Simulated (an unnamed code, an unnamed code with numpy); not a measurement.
# Band extrema and thermoelectric coefficients of CSO, part 4 of 4

Aim: where do the bands of CSO have their extrema, how heavy are electrons and holes, and what Seebeck coefficient follows?

unnamed code; DFT PBEsol, scalar-relativistic, plane waves, PAW; PAW set soft_1.

So far, gap on the ground-state mesh (eV): step 2 (a first look on a coarse mesh) 4.92; step 3 (rough relaxation) 4.91; step 4 (relaxing the structure) 4.87; step 5 (tighter thresholds) 4.86.

## (8) Search between mesh points

File input.yaml:

```yaml
crystal:
  lattice:
    - [2.7403321545, -3.2782401587, -0.0359321691]
    - [2.7403321545, 3.2782401587, -0.0359321691]
    - [-1.0358260523, 0.0, 4.0800466303]
  atoms:
    - { symbol: C, position: [0.5806909415, 0.5806909415, 0.2497854954] }
    - { symbol: S, position: [0.3194175825, 0.3194175825, 0.9892737687] }
    - { symbol: O, position: [0.7757024761, 0.7757024761, 0.4442197357] }
kpoints:
  mp_grid: { grid: [6, 6, 6] }
hamiltonian:
  xc: pbesol
  pseudopotentials: { kind: paw, paw: { folder: soft_1 }, xc_functional: pbe }
scf:
  occupations: { method: gaussian, width: 0.01 }
  n_extra_bands: 9
output:
  eigenvalues: true
  eigenstates:
    kpoints:
      - [0.089520895, -0.130670559, 0.085013171]
      - [0.100608708, -0.119582745, 0.080822056]
      - [0.076256621, -0.117406285, 0.085013171]
      - [0.089375507, -0.130815946, 0.10152168]
      - [0.087981905, -0.113451032, 0.082049605]
      - [0.106740421, -0.132209549, 0.082049605]
      - [0.097258359, -0.122933095, 0.093722884]
      - [0.097463967, -0.122727486, 0.070376327]
      [... 30 more points cut here ...]
checkpoint:
  read: start.run
  write: ck
  compress: false
  write_wavefunctions: false
  write_every: 100000
```

Started as:

```sh
$ dft run input.yaml --threads 4 --pin off --max-ram 10240MiB --backend cpu --events-out ev --progress --plain --runs-dir out
```

Numbers of over 12 decimals in the logs are rounded to 6 here.

The log of the run:

```text
[...]
Crystal: 3 atoms, lattice volume = 73.062 Å³
Basis set: ecut = 420 eV, 1407 PW (Γ)
Bands: 17, of which v1, the nominal top of the filled ones, is band 8 counted from 1 (7 counted from 0)
Symmetry: 2 space group operations
[...]
k-points: 68 of 216 (time reversal used)
[...]
--- Band table (eV; the first three rows and the last of 68) ---
  k-point 0: bands = [... 4 lower, -5.7577, -5.5394, -1.6512, -1.6319, 3.3978, 3.4072, 4.0957, 7.0536, ... 5 higher]
  k-point 1: bands = [... 4 lower, -5.7723, -5.6380, -1.7343, -1.6153, 3.4367, 3.5174, 4.5874, 7.0314, ... 5 higher]
  k-point 2: bands = [... 4 lower, -5.7875, -5.7779, -1.9213, -1.5422, 3.5143, 3.8452, 5.6521, 7.0021, ... 5 higher]
  k-point 67: bands = [... 4 lower, -6.1074, -6.0621, -2.0649, -2.0403, 4.2119, 4.2272, 6.0259, 8.0329, ... 5 higher]
[key lines of the parts left out:]
SCF converged after 3 iterations
Free energy (F): -1691.299180 eV
Fermi energy:    0.935517 eV
```

The job ended after 3 s (4 threads of Arm Neoverse V1, shared host; peak memory 0.39 GiB; 11 s of CPU time).

## (9) Effective masses

Central differences along 13 directions give the curvature at each extremum. Two step lengths are used, which the caption names.

input.yaml, the sections that differ from step 8:

```yaml
output:
  eigenvalues: true
  eigenstates:
    kpoints:
      - [0.091171234, -0.13043625, 0.087035678]
      - [0.094660334, -0.126947151, 0.085716823]
      - [0.086997249, -0.126262265, 0.087035678]
      - [0.091125484, -0.130482, 0.092230554]
      - [0.090686947, -0.125017631, 0.086103106]
      - [0.096589853, -0.130920537, 0.086103106]
      - [0.09360605, -0.128001434, 0.089776439]
      - [0.09367075, -0.127936734, 0.082429774]
      [... 257 more points cut here ...]
# crystal, kpoints, hamiltonian, scf, checkpoint: as in step 8
```

The log of the run:

```text
[...]
Crystal: 3 atoms, lattice volume = 73.062 Å³
Basis set: ecut = 420 eV, 1407 PW (Γ)
Bands: 17, of which v1, the nominal top of the filled ones, is band 8 counted from 1 (7 counted from 0)
Symmetry: 2 space group operations
[...]
k-points: 68 of 216 (time reversal used)
[...]
SCF iter   3: F=-1691.299180 eV  HF=-1691.299180 eV  |F-HF|=3.86e-8  |Δ(HF+E_count)|=   5.99e-8  Δρ=9.62e-6  dr2=5.61e-8  ethr=6.25e-10  ⟨swp⟩=1.6  Hψ=3203  notcnv=0
SCF 1 converged in 3 iterations: F = -1691.299180 eV  dr2 = 5.61e-8
[...]
SCF converged after 3 iterations
Free energy (F): -1691.299180 eV
[...]
Internal energy: -1691.299180 eV  (E = F + TS)
E sigma→0 (E₀):  -1691.299180 eV
Fermi energy:    0.935517 eV
[...]
--- Band table (eV; the first three rows and the last of 68) ---
  k-point 0: bands = [... 4 lower, -5.7577, -5.5394, -1.6512, -1.6319, 3.3978, 3.4072, 4.0957, 7.0536, ... 5 higher]
  k-point 1: bands = [... 4 lower, -5.7723, -5.6380, -1.7343, -1.6153, 3.4367, 3.5174, 4.5874, 7.0314, ... 5 higher]
  k-point 2: bands = [... 4 lower, -5.7875, -5.7779, -1.9213, -1.5422, 3.5143, 3.8452, 5.6521, 7.0021, ... 5 higher]
  k-point 67: bands = [... 4 lower, -6.1074, -6.0621, -2.0649, -2.0403, 4.2119, 4.2272, 6.0259, 8.0329, ... 5 higher]
```

The job ended after 7.7 s (4 threads; peak memory 0.4 GiB).

This step gave:

| Quantity | Value |
| --- | --- |
| gap | 4.837 eV |
| least direct gap at the extrema | 5.001 eV |

Principal masses from central differences at 0.008 and 0.03 1/Å; none where several bands meet, where no mass tensor could be fitted or where the gap at the point is too small for a parabola. Band extrema:

| band | point | k1 | k2 | k3 | valleys in the zone | degeneracy | E - E_VBM (eV) | direct gap there (eV) | m1 (m_e) | m2 (m_e) | m3 (m_e) | DOS mass of one valley (m_e) | conductivity mass (m_e) | non-parabolicity (1/eV) |
| --- | --- | --- | --- | --- | --- | --- | --- | --- | --- | --- | --- | --- | --- | --- |
| conduction | (0.09,-0.13,0.09) | 0.0912 | -0.1304 | 0.087 | 4 | 1 | 4.837 | 5.001 | 1.07 | 1.94 | 4.08 | 2.04 | 1.77 | - |
| conduction | (0.09,0.09,-0.13) | 0.0916 | 0.0916 | -0.1277 | 2 | 1 | 4.842 | 5.002 | 1.1 | 1.95 | 4.44 | 2.12 | 1.82 | - |
| conduction | Y | -0.5 | -0.5 | 0 | 1 | 1 | 4.919 | 5.064 | 0.959 | 7.67 | 10.7 | 4.29 | 2.37 | - |
| valence | V_2 | 0 | -0.5 | 0 | 2 | 1 | 0 | 5.043 | 2.8 | 5.24 | 12.5 | 5.68 | 4.78 | - |
| valence | A | 0 | 0 | -0.5 | 1 | 1 | -0.0091 | 5.058 | 2.89 | 5.1 | 14.2 | 5.93 | 4.9 | - |

Cartesian directions of the cell. Directional masses, by row:

| band | point | branch from the edge | offset from the edge (eV) | m along 100 (m_e) | m along 010 (m_e) | m along 001 (m_e) | m along 110 (m_e) | m along 101 (m_e) | m along 011 (m_e) | m along 111 (m_e) |
| --- | --- | --- | --- | --- | --- | --- | --- | --- | --- | --- |
| conduction | (0.09,-0.13,0.09) | 1 | 0 | 1.44 | 2.12 | 1.91 | 1.41 | 1.1 | 2.2 | 1.23 |
| conduction | (0.09,0.09,-0.13) | 1 | 0 | 1.56 | 4.39 | 1.27 | 2.32 | 1.11 | 1.98 | 1.49 |
| conduction | Y | 1 | 0 | 4.67 | 7.59 | 1.08 | 5.71 | 1.12 | 1.91 | 1.58 |
| valence | V_2 | 1 | 0 | 5.02 | 4.64 | 4.69 | 5.55 | 11.8 | 3.61 | 6.6 |
| valence | A | 1 | 0 | 9.81 | 2.89 | 6.04 | 4.48 | 12.6 | 3.92 | 5.95 |

The refined gap is 4.837 eV, 25 meV under the value on the ground-state mesh, which misses an extremum.

## (10) Transport from the interpolated bands

The bands are interpolated by star functions and summed on a fine mesh. With rigid bands and one relaxation time τ, the Seebeck coefficient is free of τ and the conductivities scale with it.

This step: DFT PBEsol, scalar-relativistic, plane waves, PAW; PAW set soft_1 (unnamed code with numpy post-processing).

Numbers from this step:

```yaml
hole_density_of_states_mass_at_300_k: 11.5 m_e, all valleys
electron_density_of_states_mass_at_300_k: 7.02 m_e, all valleys; rough where light
gap_used: 4.837 eV
```

Rigid bands, constant relaxation time; rows that the mesh does not resolve are left out. Transport, by row, the first 40 of 48 rows:

| T (K) | doping (cm^-3, + holes) | mu - E_VBM (eV) | S x (uV/K) | S y (uV/K) | S z (uV/K) | sigma/tau x (1/(Ω m s)) | sigma/tau y (1/(Ω m s)) | sigma/tau z (1/(Ω m s)) | kappa_e/tau x (W/(m K s)) | kappa_e/tau y (W/(m K s)) | kappa_e/tau z (W/(m K s)) | S² sigma/tau x (W/(m K² s)) | S² sigma/tau y (W/(m K² s)) | S² sigma/tau z (W/(m K² s)) | R_H, B along z (cm³/C) | Lorenz number (1e-8 V²/K²) | conductivity mass (m_e) | minority/majority carriers | mean S with tau ~ 1/DOS (uV/K) |
| --- | --- | --- | --- | --- | --- | --- | --- | --- | --- | --- | --- | --- | --- | --- | --- | --- | --- | --- | --- |
| 300 | -1.00e21 | 4.872 | -183.3 | -152.4 | -183.1 | 1.02e19 | 4.77e18 | 9.26e18 | 7.21e13 | 3.10e13 | 6.48e13 | 3.42e11 | 1.11e11 | 3.10e11 | -0.0056 | 2.31 | 3.49 | 1.40e-82 | -99.4 |
| 300 | -3.00e20 | 4.831 | -263.8 | -232.3 | -265.5 | 3.21e18 | 1.71e18 | 2.91e18 | 2.28e13 | 9.77e12 | 2.02e13 | 2.23e11 | 9.21e10 | 2.05e11 | -0.0197 | 2.25 | 3.24 | 2.30e-81 | -186.5 |
| 300 | -1.00e20 | 4.799 | -351.2 | -320.3 | -354 | 1.10e18 | 6.04e17 | 9.87e17 | 7.62e12 | 3.27e12 | 6.75e12 | 1.35e11 | 6.20e10 | 1.24e11 | -0.0598 | 2.19 | 3.15 | 2.30e-80 | -277 |
| 300 | -3.00e19 | 4.767 | -452.4 | -421.8 | -455.6 | 3.31e17 | 1.85e17 | 2.98e17 | 2.29e12 | 9.81e11 | 2.02e12 | 6.78e10 | 3.30e10 | 6.19e10 | -0.2 | 2.17 | 3.11 | 2.70e-79 | -379.4 |
| 300 | -1.00e19 | 4.738 | -546.3 | -515.8 | -549.7 | 1.11e17 | 6.22e16 | 9.95e16 | 7.63e11 | 3.27e11 | 6.74e11 | 3.30e10 | 1.65e10 | 3.01e10 | -0.602 | 2.16 | 3.1 | 2.50e-78 | -473.6 |
| 300 | -3.00e18 | 4.707 | -649.8 | -619.3 | -653.3 | 3.32e16 | 1.87e16 | 2.99e16 | 2.29e11 | 9.81e10 | 2.02e11 | 1.40e10 | 7.17e9 | 1.27e10 | -2.01 | 2.16 | 3.1 | 2.80e-77 | -577.2 |
| 300 | -1.00e18 | 4.678 | -744.4 | -713.9 | -747.9 | 1.11e16 | 6.24e15 | 9.96e15 | 7.63e10 | 3.27e10 | 6.74e10 | 6.14e9 | 3.18e9 | 5.57e9 | -6.02 | 2.16 | 3.1 | 2.50e-76 | -671.9 |
| 300 | -1.00e17 | 4.619 | -942.8 | -912.3 | -946.3 | 1.11e15 | 6.24e14 | 9.96e14 | 7.63e9 | 3.27e9 | 6.74e9 | 9.85e8 | 5.19e8 | 8.92e8 | -60.2 | 2.16 | 3.1 | 2.50e-74 | -870.3 |
| 300 | 1.00e17 | 0.2376 | 1010 | 992 | 1013 | 4.44e14 | 5.02e14 | 5.12e14 | 2.05e9 | 2.02e9 | 2.37e9 | 4.53e8 | 4.94e8 | 5.25e8 | 56.4 | 1.47 | 5.8 | 2.50e-74 | 945.2 |
| 300 | 1.00e18 | 0.178 | 811.5 | 793.6 | 814.2 | 4.44e15 | 5.02e15 | 5.12e15 | 2.05e10 | 2.02e10 | 2.37e10 | 2.92e9 | 3.16e9 | 3.40e9 | 5.64 | 1.47 | 5.8 | 2.50e-76 | 746.8 |
| 300 | 3.00e18 | 0.1496 | 716.8 | 698.9 | 719.5 | 1.33e16 | 1.50e16 | 1.54e16 | 6.15e10 | 6.05e10 | 7.12e10 | 6.85e9 | 7.35e9 | 7.96e9 | 1.88 | 1.47 | 5.8 | 2.80e-77 | 652.1 |
| 300 | 1.00e19 | 0.1184 | 613.1 | 595.2 | 615.8 | 4.44e16 | 5.01e16 | 5.12e16 | 2.05e11 | 2.02e11 | 2.37e11 | 1.67e10 | 1.78e10 | 1.94e10 | 0.564 | 1.47 | 5.8 | 2.50e-78 | 548.5 |
| 300 | 3.00e19 | 0.0899 | 518.6 | 500.7 | 521.3 | 1.33e17 | 1.50e17 | 1.54e17 | 6.15e11 | 6.05e11 | 7.11e11 | 3.58e10 | 3.77e10 | 4.17e10 | 0.188 | 1.47 | 5.81 | 2.80e-79 | 454.1 |
| 300 | 1.00e20 | 0.0582 | 415.4 | 397.3 | 418 | 4.42e17 | 4.99e17 | 5.11e17 | 2.05e12 | 2.01e12 | 2.37e12 | 7.63e10 | 7.87e10 | 8.93e10 | 0.0563 | 1.48 | 5.82 | 2.40e-80 | 351.2 |
| 300 | 3.00e20 | 0.0282 | 322.1 | 303.7 | 324.7 | 1.32e18 | 1.48e18 | 1.52e18 | 6.11e12 | 6.01e12 | 7.08e12 | 1.37e11 | 1.36e11 | 1.61e11 | 0.0187 | 1.48 | 5.87 | 2.50e-81 | 259 |
| 300 | 1.00e21 | -0.0083 | 222.9 | 203.5 | 225.3 | 4.28e18 | 4.73e18 | 4.97e18 | 2.01e13 | 1.97e13 | 2.32e13 | 2.13e11 | 1.96e11 | 2.52e11 | 0.00554 | 1.5 | 6.04 | 1.90e-82 | 162.8 |
| 600 | -1.00e21 | 4.816 | -272.5 | -254.2 | -270.9 | 9.44e18 | 3.62e18 | 8.53e18 | 8.58e13 | 3.62e13 | 7.65e13 | 7.01e11 | 2.34e11 | 6.26e11 | -0.0046 | 1.53 | 3.92 | 1.10e-40 | -212.1 |
| 600 | -3.00e20 | 4.749 | -371.4 | -350.5 | -370.1 | 2.87e18 | 1.14e18 | 2.59e18 | 2.66e13 | 1.14e13 | 2.37e13 | 3.96e11 | 1.41e11 | 3.55e11 | -0.0161 | 1.56 | 3.84 | 1.40e-39 | -305.4 |
| 600 | -1.00e20 | 4.691 | -464.4 | -442.8 | -463.4 | 9.61e17 | 3.88e17 | 8.68e17 | 8.97e12 | 3.85e12 | 7.97e12 | 2.07e11 | 7.61e10 | 1.86e11 | -0.0491 | 1.56 | 3.81 | 1.30e-38 | -397 |
| 600 | -3.00e19 | 4.628 | -567.6 | -545.7 | -566.6 | 2.89e17 | 1.17e17 | 2.61e17 | 2.70e12 | 1.16e12 | 2.40e12 | 9.30e10 | 3.49e10 | 8.37e10 | -0.165 | 1.57 | 3.8 | 1.40e-37 | -499.7 |
| 600 | -1.00e19 | 4.571 | -662.1 | -640.2 | -661.1 | 9.63e16 | 3.91e16 | 8.70e16 | 9.01e11 | 3.87e11 | 8.01e11 | 4.22e10 | 1.60e10 | 3.80e10 | -0.495 | 1.57 | 3.8 | 1.30e-36 | -594.1 |
| 600 | -3.00e18 | 4.508 | -765.8 | -743.8 | -764.8 | 2.89e16 | 1.17e16 | 2.61e16 | 2.70e11 | 1.16e11 | 2.40e11 | 1.69e10 | 6.50e9 | 1.53e10 | -1.65 | 1.57 | 3.8 | 1.40e-35 | -697.7 |
| 600 | -1.00e18 | 4.452 | -860.5 | -838.5 | -859.4 | 9.63e15 | 3.92e15 | 8.70e15 | 9.02e10 | 3.88e10 | 8.01e10 | 7.13e9 | 2.75e9 | 6.43e9 | -4.95 | 1.57 | 3.8 | 1.30e-34 | -792.3 |
| 600 | -1.00e17 | 4.333 | -1059 | -1037 | -1058 | 9.63e14 | 3.92e14 | 8.70e14 | 9.02e9 | 3.88e9 | 8.01e9 | 1.08e9 | 4.21e8 | 9.74e8 | -49.5 | 1.57 | 3.8 | 1.30e-32 | -990.8 |
| 600 | 1.00e17 | 0.5364 | 1087 | 1062 | 1084 | 3.42e14 | 3.37e14 | 3.96e14 | 2.67e9 | 2.10e9 | 2.77e9 | 4.04e8 | 3.80e8 | 4.65e8 | 50.5 | 1.17 | 7.86 | 1.30e-32 | 1036 |
| 600 | 1.00e18 | 0.4174 | 888.3 | 863.3 | 885.1 | 3.42e15 | 3.37e15 | 3.96e15 | 2.67e10 | 2.10e10 | 2.77e10 | 2.70e9 | 2.51e9 | 3.10e9 | 5.05 | 1.17 | 7.86 | 1.30e-34 | 837.4 |
| 600 | 3.00e18 | 0.3605 | 793.7 | 768.6 | 790.5 | 1.03e16 | 1.01e16 | 1.19e16 | 8.02e10 | 6.29e10 | 8.31e10 | 6.47e9 | 5.97e9 | 7.42e9 | 1.68 | 1.17 | 7.86 | 1.40e-35 | 742.8 |
| 600 | 1.00e19 | 0.2983 | 689.9 | 664.9 | 686.7 | 3.42e16 | 3.37e16 | 3.96e16 | 2.67e11 | 2.10e11 | 2.77e11 | 1.63e10 | 1.49e10 | 1.87e10 | 0.505 | 1.17 | 7.86 | 1.30e-36 | 639 |
| 600 | 3.00e19 | 0.2414 | 595.3 | 570.2 | 592.1 | 1.03e17 | 1.01e17 | 1.19e17 | 8.02e11 | 6.29e11 | 8.31e11 | 3.64e10 | 3.28e10 | 4.16e10 | 0.168 | 1.17 | 7.87 | 1.40e-37 | 544.5 |
| 600 | 1.00e20 | 0.1788 | 491.7 | 466.6 | 488.4 | 3.41e17 | 3.35e17 | 3.95e17 | 2.67e12 | 2.09e12 | 2.77e12 | 8.25e10 | 7.30e10 | 9.42e10 | 0.0504 | 1.17 | 7.89 | 1.30e-38 | 441 |
| 600 | 3.00e20 | 0.121 | 397.3 | 372.2 | 393.9 | 1.02e18 | 9.96e17 | 1.18e18 | 8.01e12 | 6.27e12 | 8.30e12 | 1.61e11 | 1.38e11 | 1.83e11 | 0.0167 | 1.18 | 7.94 | 1.40e-39 | 347.2 |
| 600 | 1.00e21 | 0.0553 | 294.7 | 269.4 | 290.9 | 3.33e18 | 3.22e18 | 3.85e18 | 2.66e13 | 2.07e13 | 2.75e13 | 2.89e11 | 2.33e11 | 3.26e11 | 0.00486 | 1.2 | 8.13 | 1.20e-40 | 246.4 |
| 900 | -1.00e21 | 4.746 | -308 | -297.3 | -305.9 | 8.63e18 | 3.06e18 | 7.76e18 | 8.93e13 | 3.34e13 | 7.90e13 | 8.19e11 | 2.71e11 | 7.26e11 | -0.00373 | 1.15 | 4.34 | 1.60e-26 | -275.1 |
| 900 | -3.00e20 | 4.648 | -410.7 | -398.9 | -408.7 | 2.61e18 | 9.42e17 | 2.35e18 | 2.71e13 | 1.03e13 | 2.39e13 | 4.41e11 | 1.50e11 | 3.92e11 | -0.013 | 1.15 | 4.3 | 1.90e-25 | -373.7 |
| 900 | -1.00e20 | 4.562 | -505 | -492.8 | -503 | 8.73e17 | 3.16e17 | 7.85e17 | 9.06e12 | 3.46e12 | 8.01e12 | 2.23e11 | 7.68e10 | 1.99e11 | -0.0394 | 1.15 | 4.28 | 1.70e-24 | -466.9 |
| 900 | -3.00e19 | 4.468 | -608.6 | -596.3 | -606.7 | 2.62e17 | 9.52e16 | 2.36e17 | 2.72e12 | 1.04e12 | 2.40e12 | 9.71e10 | 3.38e10 | 8.68e10 | -0.132 | 1.15 | 4.28 | 1.90e-23 | -570.1 |
| 900 | -1.00e19 | 4.383 | -703.3 | -690.9 | -701.3 | 8.74e16 | 3.17e16 | 7.86e16 | 9.07e11 | 3.47e11 | 8.02e11 | 4.32e10 | 1.52e10 | 3.87e10 | -0.396 | 1.15 | 4.27 | 1.70e-22 | -664.6 |
| 900 | -3.00e18 | 4.289 | -807 | -794.7 | -805 | 2.62e16 | 9.52e15 | 2.36e16 | 2.72e11 | 1.04e11 | 2.41e11 | 1.71e10 | 6.02e9 | 1.53e10 | -1.32 | 1.15 | 4.27 | 1.90e-21 | -768.3 |
| 900 | -1.00e18 | 4.204 | -901.7 | -889.3 | -899.7 | 8.74e15 | 3.18e15 | 7.86e15 | 9.07e10 | 3.47e10 | 8.02e10 | 7.11e9 | 2.51e9 | 6.37e9 | -3.96 | 1.15 | 4.27 | 1.70e-20 | -863 |
| 900 | -1.00e17 | 4.025 | -1100 | -1088 | -1098 | 8.74e14 | 3.18e14 | 7.86e14 | 9.07e9 | 3.47e9 | 8.02e9 | 1.06e9 | 3.76e8 | 9.48e8 | -39.6 | 1.15 | 4.27 | 1.70e-18 | -1061 |

Mean of the diagonal. The Seebeck coefficient by p-type doping:

| p-type doping (cm^-3) | 300 K (μV/K) | 600 K (μV/K) | 900 K (μV/K) |
| --- | --- | --- | --- |
| 1.0e17 | 1005 | 1077 | 1111 |
| 1.0e18 | 806 | 879 | 912 |
| 3.0e18 | 712 | 784 | 818 |
| 1.0e19 | 608 | 680 | 714 |
| 3.0e19 | 514 | 586 | 619 |
| 1.0e20 | 410 | 482 | 516 |
| 3.0e20 | 317 | 388 | 421 |
| 1.0e21 | 217 | 285 | 318 |

The density of states by energy, zero at the valence-band maximum; read off at these points:

| energy (eV) | density of states (states/eV/cell) |
| --- | --- |
| -0.750 | 0 |
| -0.500 | 3.22 |
| -0.250 | 11.0 |
| -0.140 | 12.4 |
| 0.000 | 1.20 |
| 0.250 | 0 |
| 0.500 | 0 |
| 0.750 | 0 |
| 1.000 | 0 |
| 1.250 | 0 |
| 1.500 | 0 |
| 1.750 | 0 |
| 2.000 | 0 |
| 2.250 | 0 |
| 2.500 | 0 |
| 2.750 | 0 |
| 3.000 | 0 |
| 3.250 | 0 |
| 3.500 | 0 |
| 3.750 | 0 |
| 4.000 | 0 |
| 4.250 | 0 |
| 4.500 | 0 |
| 4.750 | 0 |
| 5.000 | 7.25 |
| 5.250 | 5.61 |
| 5.500 | 3.94 |
| 5.750 | 0.0823 |
| 6.000 | 0.126 |
| 6.250 | 0.193 |

Settings: bands on 10×10×10 points, 1589 star functions (5 a point), sums on 50×50×50; no shift of the gap.

The thermal density-of-states mass of electrons, 7.0 mₑ, differs from 5.1 mₑ from the curvature and the valley count: further valleys within a few kT add their states.

## (11) Results

| Property | Result |
| --- | --- |
| gap | 4.837 eV, indirect |
| valence-band maximum | V2 |
| conduction-band minimum | k = (0.09, -0.13, 0.09) |
| electron masses (mₑ) | 1.07, 1.94, 4.08 |
| electron valleys | 4 |
| hole masses (mₑ) | 2.8, 5.24, 12.5 |
| hole valleys | 2 |
| Seebeck coefficient at 300 K, n-type 1e19 cm⁻³ (x, y, z) | -546, -516, -550 µV/K |
| Seebeck coefficient at 300 K, p-type 1e19 cm⁻³ (x, y, z) | 613, 595, 616 µV/K |

In words: CSO has an indirect gap of 4.84 eV at this level, from V2 to k = (0.09, -0.13, 0.09), with conductivity masses of 1.8 mₑ (from the curvature) for electrons and 4.8 mₑ for holes. The thermal electron mass at 300 K is 3.1 mₑ, far from the curvature value, so the band is not a simple parabola over kT or further valleys take part. The conduction valley is strongly anisotropic: its heaviest mass is 3.8 times its lightest. A second conduction valley lies only 0.005 eV higher, about kT at 300 K or less and within the error of the functional, so it shares the electrons and the place of the minimum is not settled. At 1e20 cm⁻³ and 300 K the power factor over τ is larger for electrons, by a factor of 1.3; equal relaxation times are assumed, which favours heavy bands. Between 1e17 and 1e18 cm⁻³ the Seebeck coefficient of holes falls by 198 µV/K, the (k/e) ln 10 = 198 µV/K a decade of a non-degenerate gas. At 300 K and 1e18 cm⁻³ the holes give a Lorenz number of 1.47e-8 V²/K², against 1.86e-8 for one parabolic band: bands that are flat along one direction or narrow against kT pull it down (1.49e-8 in two dimensions). At 300 K and 1e18 cm⁻³ the electrons give a Lorenz number of 2.16e-8 V²/K², against 1.86e-8 for one parabolic band: non-parabolic or further bands raise it, and so does an edge that the interpolation resolves poorly, so the value is rough. Holes this heavy tend to trap themselves as small polarons, for which band transport fails. Semilocal functionals usually give gaps that are too small, and light masses that are too light along with them. The PAW files were made for PBE, whichever functional acts on the valence electrons. Heavy hole masses rest on level differences of a few meV, which the changing plane-wave count disturbs at this cutoff; they can be off by a quarter.

[Launcher and loader lines and one remark on files are left out of these logs.]

[Logs are printed without paths, hosts, clocks, repeated set-up lines and the standing remarks that a program may print on its own settings, such as how far it seeks lower states.]

[Hosts, paths, dates, database ids (printed as entryN), source tags and the programs' standing remarks are cut or masked in the printed files.]
